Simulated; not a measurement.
## GaSb (F-43m): optical mode 1, singlet against strain, fitted and tested on a withheld row

The database entry behind the starting cell differs from later determinations by our own check (about 0.4 % long), so it need not match the best structure at ambient conditions.

System: GaSb (F-43m), 1 Ga and 1 Sb in the cell. From the study “GaSb (F-43m) under biaxial strain in the (001) plane”.

Method: DFT LDA, scalar-relativistic, plane waves, PAW; PAW set soft_1. Settings shared by all rows: cutoff 420 eV, 12×12×12 k-mesh, Gaussian occupations. These are harmonic frequencies at zero temperature: anharmonic shifts, linewidths and thermal expansion are left out. Spin-orbit coupling is left out, which can matter for the heavy elements here. The PAW files were made for PBE; the program adapts parts of them to the functional of the run, but their partial waves stay those of PBE, an approximation that was not tested in this session. Only the zone centre was solved, so an instability at another wavevector cannot show here. The k mesh is shifted off Γ, so the gap on the mesh misses a band edge that lies there. The shift also lowers the symmetry that the program can use, which splits degenerate modes slightly; labels are left out.

Optical modes are counted from below at rest and tracked from member to member by their patterns, and modes that stay within 0.3 cm⁻¹ of each other stand once; labels, where given, are those at rest; the edges not held and the atoms are relaxed in each cell; all runs use 12×12×12 k points and Gaussian smearing of 0.015 eV.

The table, with one value held back:

```csv
strain (%),"optical mode 1, singlet (cm⁻¹)"
-4,241.15
-3,237.23
-2,233.37
-1,229.58
0,?
1,222.20
2,218.60
3,215.06
4,211.56
```

Choose a law, fit it, and give the withheld optical mode 1, singlet (strain = 0 %).

**Law.** A mode that keeps its pattern shifts smoothly with strain, linearly at first; a cubic holds the slope and its change. In symbols, ω = c0 + c1 x + c2 x² + c3 x³, x in %, with optical mode 1, singlet in cm⁻¹.

**Fit.** Least squares on 8 rows gives c0 = 225.861, c1 = -3.6901, c2 = 0.031027 and c3 = -5.3872e-4.

```csv
strain (%),computed,fit,computed − fit
-4,241.15,241.152,-0.002
-3,237.23,237.225,0.005
-2,233.37,233.370,0.000
-1,229.58,229.583,-0.003
1,222.20,222.201,-0.001
2,218.60,218.601,-0.001
3,215.06,215.055,0.005
4,211.56,211.563,-0.003
```

At zero strain the mode shifts by -3.69 cm⁻¹, or -1.63 %, for each percent of strain.

**Prediction.** At strain = 0 % the law predicts 225.861 cm⁻¹. The computed value is 225.87 cm⁻¹, 0.009 above the prediction (under 0.1 % of it). The row lies between fitted rows, so this is an interpolation. The miss is 3.1 times the rms residual of the fit, 0.003.

Measured cost of this study's runs, whether or not they are used above (LDA, GaSb, 2 atoms, k-mesh 12×12×12, cutoff 420 eV), all on 4 threads of Arm Neoverse V1, shared host:

| run | runs | wall time |
| --- | --- | --- |
| cell relaxation | 10 | 9.3 to 51 s each |
| DFPT phonons | 9 | 42 s to 1.8 min each |

[Logs are printed without paths, hosts, clocks, repeated set-up lines and the standing remarks that a program may print on its own settings, such as how far it seeks lower states.]

[Hosts, paths, dates, database ids (printed as entryN), source tags and the programs' standing remarks are cut or masked in the printed files.]
